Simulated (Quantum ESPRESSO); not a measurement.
# Al (Aluminum, Fm-3m): the Al K absorption edge, part 2 of 4

Aim: the near-edge shape at the Al K edge of Al (Aluminum, Fm-3m), and what the core hole does to it.

Quantum ESPRESSO 7.5; X-ray absorption near-edge structure, plane-wave PAW PBEsol, one-electron final states by a Lanczos continued fraction.

So far. Step 2 (Ground state of the crystal): The mesh shows no gap, so the system is treated as a metal and the core electron is put at the Fermi level (neutral cell). Step 3 (Spectrum without a core hole, Al atom 1): Main maxima below 24 eV (height): 1.1 eV (0.59), 6.7 eV (1.19), 11.0 eV (1.17), 12.6 eV (1.31), 13.9 eV (1.28), 15.9 eV (1.46) and 17.4 eV (1.35). A K edge sees empty p states on the absorber.

### 6. The atom with a core hole

Level of this step: all-electron atom with a core hole and its PAW potential, PBEsol, scalar-relativistic (Quantum ESPRESSO).

The final state has one core electron fewer, so a PAW data set is made for an atom with that hole.

The input, Al.pbesol-nl-kjpaw-1sch.ld1.in:

```
&input
   title='Al', zed=13., rel=1, iswitch=3, dft='PBESOL',
   config='1s1 2s2 2p6 3s2 3p2 3d-1'
/
&inputp
   file_pseudopw='Al.pbesol-nl-kjpaw-1sch.UPF', author='',
   lpaw=.true.,
   pseudotype=3,
   lloc=2,
   which_augfun='PSQ',
   rmatch_augfun_nc=.true.,
   nlcc=.true.,
   new_core_ps=.true.,
   rcore=1.8,
   tm=.true.,
   zval=4,
   lgipaw_reconstruction=.true., use_paw_as_gipaw=.true.
/
5
3S  1  0  2.00  0.00  1.50  1.90  0.0
3S  1  0  0.00  6.00  1.50  1.90  0.0
3P  2  1  2.00  0.00  1.50  1.90  0.0
3P  2  1  0.00  3.50  1.50  1.90  0.0
3D  3  2  0.00  1.00  1.90  1.90  0.0
```

The run is started by

```
> ld1.x < Al.pbesol-nl-kjpaw-1sch.ld1.in > Al.pbesol-nl-kjpaw-1sch.ld1.out
```

What it wrote:

```text
     [... banner and references ...]
PAW data will be used for GIPAW calculation
     --------------------------- All-electron run ----------------------------

     Al
     scalar relativistic calculation

     atomic number is 13.00
     dft =PBESOL   lsd =0 sic =0 latt =0  beta=0.20 tr2=1.0E-14
     Exchange-correlation= PBESOL
                           (   1   4  10   8   0   0   0)
     mesh =1135 r(mesh) = 100.48924 a.u. xmin = -7.00 dx = 0.01250
     1 Ry =  13.60569312 eV, c = 137.03599908

     n l     nl                  e(Ry)          e(Ha)          e(eV)
     1 0     1S 1( 1.00)      -120.3022       -60.1511     -1636.7948
     2 0     2S 1( 2.00)        -9.7078        -4.8539      -132.0815
     2 1     2P 1( 6.00)        -7.0733        -3.5366       -96.2370
[...]
final scf error:  7.2E-16 reached in  24 iterations

     Etot =    -369.070470 Ry,    -184.535235 Ha,   -5021.459555 eV

     Ekin =     369.276232 Ry,     184.638116 Ha,    5024.259095 eV
     Encl =    -902.615796 Ry,    -451.307898 Ha,  -12280.713533 eV
     Eh   =     193.776362 Ry,      96.888181 Ha,    2636.461718 eV
     Exc  =     -29.507268 Ry,     -14.753634 Ha,    -401.466835 eV

     normalization and overlap integrals

     s(1S/1S) =  1.000000  <r> =   0.1176  <r2> =    0.0186  r(max) =   0.0769
     s(1S/2S) = -0.000716
     s(1S/3S) = -0.000199
     s(2S/2S) =  1.000000  <r> =   0.5875  <r2> =    0.4124  r(max) =   0.4712
     s(2S/3S) = -0.000102
     s(2P/2P) =  1.000000  <r> =   0.5396  <r2> =    0.3669  r(max) =   0.3906
     s(2P/3P) = -0.000070
     s(3S/3S) =  1.000000  <r> =   2.2179  <r2> =    5.7295  r(max) =   1.8405
     s(3P/3P) =  1.000000  <r> =   2.7683  <r2> =    9.2103  r(max) =   2.1384

[...]
final scf error:  7.2E-16 reached in  24 iterations

     Etot =    -369.070470 Ry,    -184.535235 Ha,   -5021.459555 eV

     Ekin =     369.276232 Ry,     184.638116 Ha,    5024.259095 eV
     Encl =    -902.615796 Ry,    -451.307898 Ha,  -12280.713533 eV
     Eh   =     193.776362 Ry,      96.888181 Ha,    2636.461718 eV
     Exc  =     -29.507268 Ry,     -14.753634 Ha,    -401.466835 eV

     normalization and overlap integrals

     s(1S/1S) =  1.000000  <r> =   0.1176  <r2> =    0.0186  r(max) =   0.0769
     s(1S/2S) = -0.000716
     s(1S/3S) = -0.000199
     s(2S/2S) =  1.000000  <r> =   0.5875  <r2> =    0.4124  r(max) =   0.4712
     s(2S/3S) = -0.000102
     s(2P/2P) =  1.000000  <r> =   0.5396  <r2> =    0.3669  r(max) =   0.3906
     s(2P/3P) = -0.000070
     s(3S/3S) =  1.000000  <r> =   2.2179  <r2> =    5.7295  r(max) =   1.8405
     s(3P/3P) =  1.000000  <r> =   2.7683  <r2> =    9.2103  r(max) =   2.1384

     ------------------------ End of All-electron run ------------------------

     ---------------------- Testing the pseudopotential ----------------------

     Al
     scalar relativistic calculation

     atomic number is 13.00   valence charge is  4.00
     dft = SLA  PW   PSX  PSC   lsd =0 sic =0 latt =0  beta=0.20 tr2=1.0E-14
     mesh =1135 r(mesh) = 100.48924 xmin = -7.00 dx = 0.01250

     n l     nl             e AE (Ry)        e PS (Ry)    De AE-PS (Ry)
     1 0     3S   1( 2.00)       -0.75797       -0.75798        0.00000
     2 1     3P   1( 2.00)       -0.30643       -0.30643        0.00000

     eps = 1.1E-15  iter =  3

     Etot =    -369.070470 Ry,    -184.535235 Ha,   -5021.459555 eV
     Etotps =   -34.485037 Ry,     -17.242518 Ha,    -469.192830 eV

     Ekin =      10.123323 Ry,       5.061661 Ha,     137.734824 eV
     Encl =     -20.943907 Ry,     -10.471954 Ha,    -284.956378 eV
     Ehrt =       5.842815 Ry,       2.921407 Ha,      79.495544 eV
     Ecxc =     -29.507267 Ry,     -14.753633 Ha,    -401.466820 eV
     (Ecc =      -0.395463 Ry,      -0.197731 Ha,      -5.380544 eV)

     ---------------------- End of pseudopotential test ----------------------
```

It took 0.7 s on 1 MPI rank of Arm Neoverse V1, shared host; peak memory 0.12 GiB.

Removing the core electron and adding it to the valence shell costs the free atom 1569.0 eV.

### 7. Supercell with XCH, Al atom 1

The holes are 5.7 Å apart. The excited electron is kept in the cell, where it fills the lowest empty states and screens the hole.

The input, scf.in:

```
&control
   calculation='scf', prefix='x', pseudo_dir='../pp', outdir='tmp', tprnfor=.true.
/
&system
   ibrav=0, nat=8, ntyp=2, nbnd=17
   ecutwfc=40, ecutrho=220
   occupations='smearing', smearing='mv', degauss=0.015
/
&electrons
   conv_thr=8.0e-08, electron_maxstep=120
   mixing_beta=0.5
/
ATOMIC_SPECIES
Al0 1.0 Al.pbesol-nl-kjpaw-1sch.UPF
Al 1.0 Al.pbesol-nl-kjpaw.UPF
CELL_PARAMETERS angstrom
  0.00000000 4.04961000 4.04961000
  4.04961000 0.00000000 4.04961000
  4.04961000 4.04961000 0.00000000
ATOMIC_POSITIONS crystal
Al0  0.00000000 0.00000000 0.00000000
Al   0.00000000 0.00000000 0.50000000
Al   0.00000000 0.50000000 0.00000000
Al   0.50000000 0.00000000 0.00000000
Al   0.00000000 0.50000000 0.50000000
Al   0.50000000 0.00000000 0.50000000
Al   0.50000000 0.50000000 0.00000000
Al   0.50000000 0.50000000 0.50000000
K_POINTS automatic
6 6 6 0 0 0
```

The run is started by

```
> OMP_NUM_THREADS=1 mpirun --oversubscribe --bind-to none -np 4 pw.x -nk 4 -in scf.in > scf.out
```

What it wrote:

```text
     [... banner and references ...]
[banner, memory and clock lines left out]
using ibrav=0 with symmetry is DISCOURAGED, use correct ibrav instead

     G-vector sticks info

     bravais-lattice index     =            0
     lattice parameter (alat)  =      10.8225  a.u.
     unit-cell volume          =     896.3264 (a.u.)^3
     number of atoms/cell      =            8
     number of atomic types    =            2
     number of electrons       =        25.00
     number of Kohn-Sham states=           17
     kinetic-energy cutoff     =      40.0000  Ry
     charge density cutoff     =     220.0000  Ry
     scf convergence threshold =      8.0E-08
     mixing beta               =       0.5000
     number of iterations used =            8  plain     mixing
     Exchange-correlation= SLA  PW   PSX  PSC
                           (   1   4  10   8   0   0   0)

     celldm(1)=  10.822487  celldm(2)=   0.000000  celldm(3)=   0.000000
     celldm(4)=   0.000000  celldm(5)=   0.000000  celldm(6)=   0.000000

     crystal axes: (cart. coord. in units of alat)
               a(1) = (   0.000000   0.707107   0.707107 )
               a(2) = (   0.707107   0.000000   0.707107 )
               a(3) = (   0.707107   0.707107   0.000000 )

     reciprocal axes: (cart. coord. in units 2 pi/alat)
               b(1) = ( -0.707107  0.707107  0.707107 )
               b(2) = (  0.707107 -0.707107  0.707107 )
               b(3) = (  0.707107  0.707107 -0.707107 )

     PseudoPot. #1 for Al:     Pseudo is Projector augmented-wave + core cor, Zval =  4.0

     PseudoPot. #2 for Al:     Pseudo is Projector augmented-wave + core cor, Zval =  3.0

[...]
iteration #  5     ecut=    40.00 Ry     beta= 0.50
     Davidson diagonalization with overlap
     ethr =  3.45E-08,  avg # of iterations =  2.2

     total energy              =    -304.51267408 Ry
     estimated scf accuracy    <       0.00000077 Ry

     iteration #  6     ecut=    40.00 Ry     beta= 0.50
     Davidson diagonalization with overlap
     ethr =  3.07E-09,  avg # of iterations =  2.9

     End of self-consistent calculation

          k = 0.0000 0.0000 0.0000 (  3839 PWs)   bands (ev):

    -3.4752   2.1044   2.9813   2.9813   2.9813   3.3680   3.5577   3.5577
     3.5577   4.7883   4.7883   4.7883   5.8042   6.3058   6.3058  12.5726
    12.5726

     [... bands of 15 further k-points ...]

     the Fermi energy is     7.9400 ev

!    total energy              =    -304.51267423 Ry
     total all-electron energy =     -3762.341971 Ry
     estimated scf accuracy    <       0.00000003 Ry
     smearing contrib. (-TS)   =      -0.00045078 Ry
     internal energy E=F+TS    =    -304.51222345 Ry

     The total energy is F=E-TS. E is the sum of the following terms:
     one-electron contribution =      26.04164209 Ry
     hartree contribution      =       0.31961797 Ry
     xc contribution           =     -20.96569754 Ry
     ewald contribution        =     -47.03096230 Ry
     one-center paw contrib.   =    -262.87682367 Ry

     convergence has been achieved in   6 iterations

     Forces acting on atoms (cartesian axes, Ry/au):

     atom    1 type  1   force =     0.00000000    0.00000000    0.00000000
     atom    2 type  2   force =     0.00000000   -0.00000000   -0.00000000
     atom    3 type  2   force =    -0.00000000    0.00000000    0.00000000
[...]
atom    7 type  2   force =    -0.00000000    0.00000000    0.00000000
     atom    8 type  2   force =     0.00000000   -0.00000000    0.00000000

     Total force =     0.000000     Total SCF correction =     0.000000

     XML data file, charge density, pseudopotentials, collected wavefunctions
```

Wall time 7 s (4 MPI ranks); peak memory 0.09 GiB.

Energy with the hole: -51189.270 eV, cores included.

### 8. Spectrum with XCH, Al atom 1

The Lanczos recursion gives the spectrum without computing empty bands; each polarisation needs a run of its own on the full k mesh. xe0 is set between filled and empty states, and states below it are cut, here at the Fermi level, which holds the excited electron. The file of filecore holds the core orbital, taken from the hole-free data set.

The input, xspectra.in:

```
&input_xspectra
   calculation='xanes_dipole', edge='K'
   prefix='x', outdir='tmp', xiabs=1, xe0=7.94
   xonly_plot=.false., x_save_file='xanes.sav'
   xniter=3000, xcheck_conv=20, xerror=0.005
   xcoordcrys=.false., xepsilon(1)=1, xepsilon(2)=0, xepsilon(3)=0
/
&plot
   xnepoint=413, xemin=-10, xemax=45, terminator=.true., cut_occ_states=.true.
   xgamma=0.4
/
&pseudos
   filecore='../Al.wfc'
/
&cut_occ
   cut_desmooth=0.1, cut_stepl=0.05, cut_stepu=0.05, cut_ierror=1e-5
/
6 6 6 0 0 0
```

The run is started by

```
> OMP_NUM_THREADS=1 mpirun --oversubscribe --bind-to none -np 4 xspectra.x -nk 4 -in xspectra.in > xspectra.out
```

What it wrote:

```text
     [... banner and references ...]
Reading input_file

     calculation: xanes_dipole

     xepsilon  [cartesian coordinates]:   1.000000   0.000000   0.000000

     xonly_plot: FALSE
        => complete calculation: Lanczos + spectrum plot

     filecore (core-wavefunction file): ../Al.wfc

     main plot parameters:
        cut_occ_states: TRUE
        gamma_mode:  constant
        -> using xgamma [eV]:  0.40
        xemin [eV]: -10.00
        xemax [eV]:  45.00
        xnepoint:  413
        xe0 [eV]:   7.940000 (energy zero read in input file)

     WARNING: variable ef_r is obsolete

                      Reading SCF save directory: x.save

     tmp/x.save/

     Exchange-correlation= PBESOL
                           (   1   4  10   8   0   0   0)

     G-vector sticks info

                           Getting the Fermi energy

     From SCF save directory:
        ehomo [eV]:    8.1464 (highest occupied level)
        elumo [eV]:    8.3616 (lowest occupied level)
        ef    [eV]:    8.1464

     -> ef (in eV) will be written in x_save_file

                           Energy zero of the spectrum

     -> ef will NOT be used as energy zero of the spectrum
       (because xe0 read in input file)

     G-vector sticks info

     bravais-lattice index     =            0
     lattice parameter (alat)  =      10.8225  a.u.
     unit-cell volume          =     896.3264 (a.u.)^3
     number of atoms/cell      =            8
     number of atomic types    =            2
     number of electrons       =        25.00
     number of Kohn-Sham states=           17
     kinetic-energy cutoff     =      40.0000  Ry
     charge density cutoff     =     220.0000  Ry
     Exchange-correlation= PBESOL
                           (   1   4  10   8   0   0   0)

     celldm(1)=  10.822487  celldm(2)=   0.000000  celldm(3)=   0.000000
     celldm(4)=   0.000000  celldm(5)=   0.000000  celldm(6)=   0.000000

     crystal axes: (cart. coord. in units of alat)
               a(1) = (   0.000000   0.707107   0.707107 )
               a(2) = (   0.707107   0.000000   0.707107 )
               a(3) = (   0.707107   0.707107   0.000000 )

     reciprocal axes: (cart. coord. in units 2 pi/alat)
               b(1) = ( -0.707107  0.707107  0.707107 )
               b(2) = (  0.707107 -0.707107  0.707107 )
               b(3) = (  0.707107  0.707107 -0.707107 )

     PseudoPot. #1 for Al:     Pseudo is Projector augmented-wave + core cor, Zval =  4.0

     PseudoPot. #2 for Al:     Pseudo is Projector augmented-wave + core cor, Zval =  3.0

     atomic species   valence    mass     pseudopotential
     Al0               4.00     1.00000     Al( 1.00)
     Al                3.00     1.00000     Al( 1.00)

     48 Sym. Ops., with inversion, found

   Cartesian axes

     site n.     atom                  positions (alat units)
         1        Al0    tau(   1) = (   0.0000000   0.0000000   0.0000000  )
         2        Al     tau(   2) = (   0.3535534   0.3535534   0.0000000  )
         3        Al     tau(   3) = (   0.3535534   0.0000000   0.3535534  )
         4        Al     tau(   4) = (   0.0000000   0.3535534   0.3535534  )
         5        Al     tau(   5) = (   0.7071068   0.3535534   0.3535534  )
         6        Al     tau(   6) = (   0.3535534   0.7071068   0.3535534  )
         7        Al     tau(   7) = (   0.3535534   0.3535534   0.7071068  )
         8        Al     tau(   8) = (   0.7071068   0.7071068   0.7071068  )

     number of k points=   216  Marzari-Vanderbilt smearing, width (Ry)=  0.0150

     Number of k-points >= 100: set verbosity='high' to print them.

     Dense  grid:    49493 G-vectors     FFT dimensions: (  54,  54,  54)

     Smooth grid:    30731 G-vectors     FFT dimensions: (  45,  45,  45)

     The potential is recalculated from file :
     tmp/x.save/charge-density

     Starting wfcs are   32 atomic wfcs
     Checking if some PAW data can be deallocated...

               Reading core wavefunction file for the absorbing atom

     ../Al.wfc successfully read

                              Attributing the PAW radii
                     for the absorbing atom [units: Bohr radius]

        PAW proj 1: r_paw(l= 0)= 2.85  (1.5*r_cut)
        PAW proj 2: r_paw(l= 0)= 2.85  (1.5*r_cut)
        PAW proj 3: r_paw(l= 1)= 2.85  (1.5*r_cut)
        PAW proj 4: r_paw(l= 1)= 2.85  (1.5*r_cut)

        NB: The calculation will not necessary use all these r_paw values.
            - For a edge in the electric-dipole approximation,
              only the r_paw(l=1) values are used.
            - For a K edge in the electric-quadrupole approximation,
              only the r_paw(l=2) values are used.

            - For a L2 or L3 edge in the electric-quadrupole approximation,

              all projectors (s, p and d) are used.

                          Starting XANES calculation
                     in the electric dipole approximation

     Method of calculation based on the Lanczos recursion algorithm
        - STEP 1: Construction of a kpoint-dependent Lanczos basis,
          in which the Hamiltonian is tridiagonal (each 'iter'
          corresponds to the calculation of one more Lanczos vector)
        - STEP 2: Calculation of the cross-section as a continued fraction
          averaged over the k-points.

     ... Begin STEP 1 ...

        Radial transition matrix element(s) used in the calculation of the
        initial vector of the Lanczos basis (|tilde{phi}_abs> normalized)
        | For PAW proj. (l=1) #1: radial matrix element =   0.026150587
        | For PAW proj. (l=1) #2: radial matrix element =   0.041065727

NB: the    54 k-point are not all listed below because npool=  4
        |-------------------------------------------------------------
        ! k-point #     1:  ( 0.0000,  0.0000,  0.0000),  0.0093,   1
        |-------------------------------------------------------------
 okvan= T
        |   Norm of the initial Lanczos vector: 0.26690555E-01
        |   Estimated error at iter     20:   1.00637665
        |   Estimated error at iter     40:   0.79051434
        |   Estimated error at iter     60:   0.31963469
        |   Estimated error at iter     80:   0.05161176
        |   Estimated error at iter    100:   0.01487121
        !   => CONVERGED at iter    120 with error=  0.00001878
        |-------------------------------------------------------------
        ! k-point #     2:  ( 0.1179,  0.1179, -0.1179),  0.0093,   1
        |-------------------------------------------------------------
 okvan= T
        |   Norm of the initial Lanczos vector: 0.26690553E-01
[...]
!   => CONVERGED at iter    300 with error=  0.00282739
        |-------------------------------------------------------------
     [... 51 further k-points ...]
        ! k-point #    54:  ( 0.7071,  0.4714, -0.2357),  0.0093,   1
        |-------------------------------------------------------------
 okvan= T
        |   Norm of the initial Lanczos vector: 0.26690549E-01
[...]
|   Estimated error at iter    200:   0.02291129
        |   Estimated error at iter    220:   0.03654724
        |   Estimated error at iter    240:   0.02275301
        !   => CONVERGED at iter    260 with error=  0.00438437

     Results of STEP 1 successfully written in x_save_file
     x_save_file name:
     ->  xanes.sav
     x_save_file version:  2

     ... End STEP 1 ...

     ... Begin STEP 2 ...

     The spectrum is calculated using the following parameters:
        xe0 [eV]:    7.9400
        the occupied states are elimintate from the spectrum
        xemin [eV]: -10.00
        xemax [eV]:  45.00
        xnepoint:  413
        constant broadening parameter [eV]:    0.400
        Core level energy [eV]:  -1559.
         (from electron binding energy of neutral atoms in X-ray data booklet)

     Cross-section successfully written in xanes.dat

     ... End STEP 2 ...

                                END JOB XSpectra
```

Elapsed: 56 s, on 4 MPI ranks; peak memory 0.08 GiB; 3.7 min of CPU time.

The Al K spectrum, Al atom 1, excited-electron core hole (neutral cell) (energy from the energy zero of the input (xe0, at the border of filled and empty states); intensity scaled to a mean of 1 over the first 20 eV; the points at xe0, where the cut of filled states can leave a spike, are interpolated):

| E (eV) | intensity |
| --- | --- |
| -2.0 | 0.06 |
| -1.5 | 0.07 |
| -1.0 | 0.10 |
| -0.5 | 0.16 |
| 0.0 | 0.36 |
| 0.5 | 0.63 |
| 1.0 | 0.78 |
| 1.5 | 0.83 |
| 2.0 | 0.95 |
| 2.5 | 1.00 |
| 3.0 | 0.92 |
| 3.5 | 1.18 |
| 4.0 | 1.39 |
| 4.5 | 1.24 |
| 5.0 | 1.27 |
| 5.5 | 1.31 |
| 6.0 | 1.22 |
| 6.5 | 1.28 |
| 7.0 | 0.96 |
| 7.5 | 0.91 |
| 8.0 | 1.01 |
| 8.5 | 0.98 |
| 9.0 | 0.90 |
| 9.5 | 0.91 |
| 10.0 | 1.10 |
| 10.5 | 1.05 |
| 11.0 | 0.96 |
| 11.5 | 1.08 |
| 12.0 | 1.31 |
| 12.5 | 1.26 |
| 13.0 | 1.33 |
| 13.5 | 1.02 |
| 14.0 | 0.84 |
| 14.5 | 1.00 |
| 15.0 | 1.25 |
| 15.5 | 1.00 |
| 16.0 | 0.86 |
| 16.5 | 0.94 |
| 17.0 | 0.94 |
| 17.5 | 0.82 |
| 18.0 | 0.76 |
| 18.5 | 0.77 |
| 19.0 | 0.83 |
| 19.5 | 0.74 |
| 20.0 | 0.75 |
| 20.5 | 0.72 |
| 21.0 | 0.63 |
| 21.5 | 0.61 |
| 22.0 | 0.63 |
| 22.5 | 0.56 |
| 23.0 | 0.50 |
| 23.5 | 0.41 |
| 24.0 | 0.35 |
| 24.5 | 0.31 |
| 25.0 | 0.28 |
| 25.5 | 0.29 |
| 26.0 | 0.31 |
| 26.5 | 0.28 |
| 27.0 | 0.25 |
| 27.5 | 0.27 |
| 28.0 | 0.31 |
| 28.5 | 0.45 |
| 29.0 | 0.58 |
| 29.5 | 0.70 |
| 30.0 | 0.89 |
| 30.5 | 1.13 |
| 31.0 | 1.34 |
| 31.5 | 1.49 |
| 32.0 | 1.32 |

Main maxima below 24 eV (height): 2.3 eV (1.02), 4.2 eV (1.40), 5.4 eV (1.35), 6.4 eV (1.31), 12.0 eV (1.31), 13.0 eV (1.33) and 15.1 eV (1.26). 

The total-energy difference is 1567.49 eV. One term is added: -13.99 eV, since the hole is spin-paired here and a spin-polarised one costs that much less in the free atom (computed apart). The photon energy is then 1553.50 eV. The tabulated edge of the element is 1559 eV. The functional leaves an error in such absolute values: in the free atom PBEsol prices this hole 3.5 eV below PBE (computed apart), and PBE is itself good to a few eV.

(Part 2 of 4 ends here.)

[Banner, clock and machine lines of the logs are left out without a mark of their own.]

[Logs are printed without paths, hosts, clocks, repeated set-up lines and the standing remarks that a program may print on its own settings, such as how far it seeks lower states.]

[Hosts, paths, dates, database ids (printed as entryN), source tags and the programs' standing remarks are cut or masked in the printed files.]

[Lists of maxima count a maximum above −3 eV only where it reaches 4 % of the highest in the window and stands out from its surroundings by 2 % of it (1.5 % where it reaches 55 %); shoulders and weaker maxima are passed over, and of the rest the first, up to two pre-edge ones and the few strongest are named.]
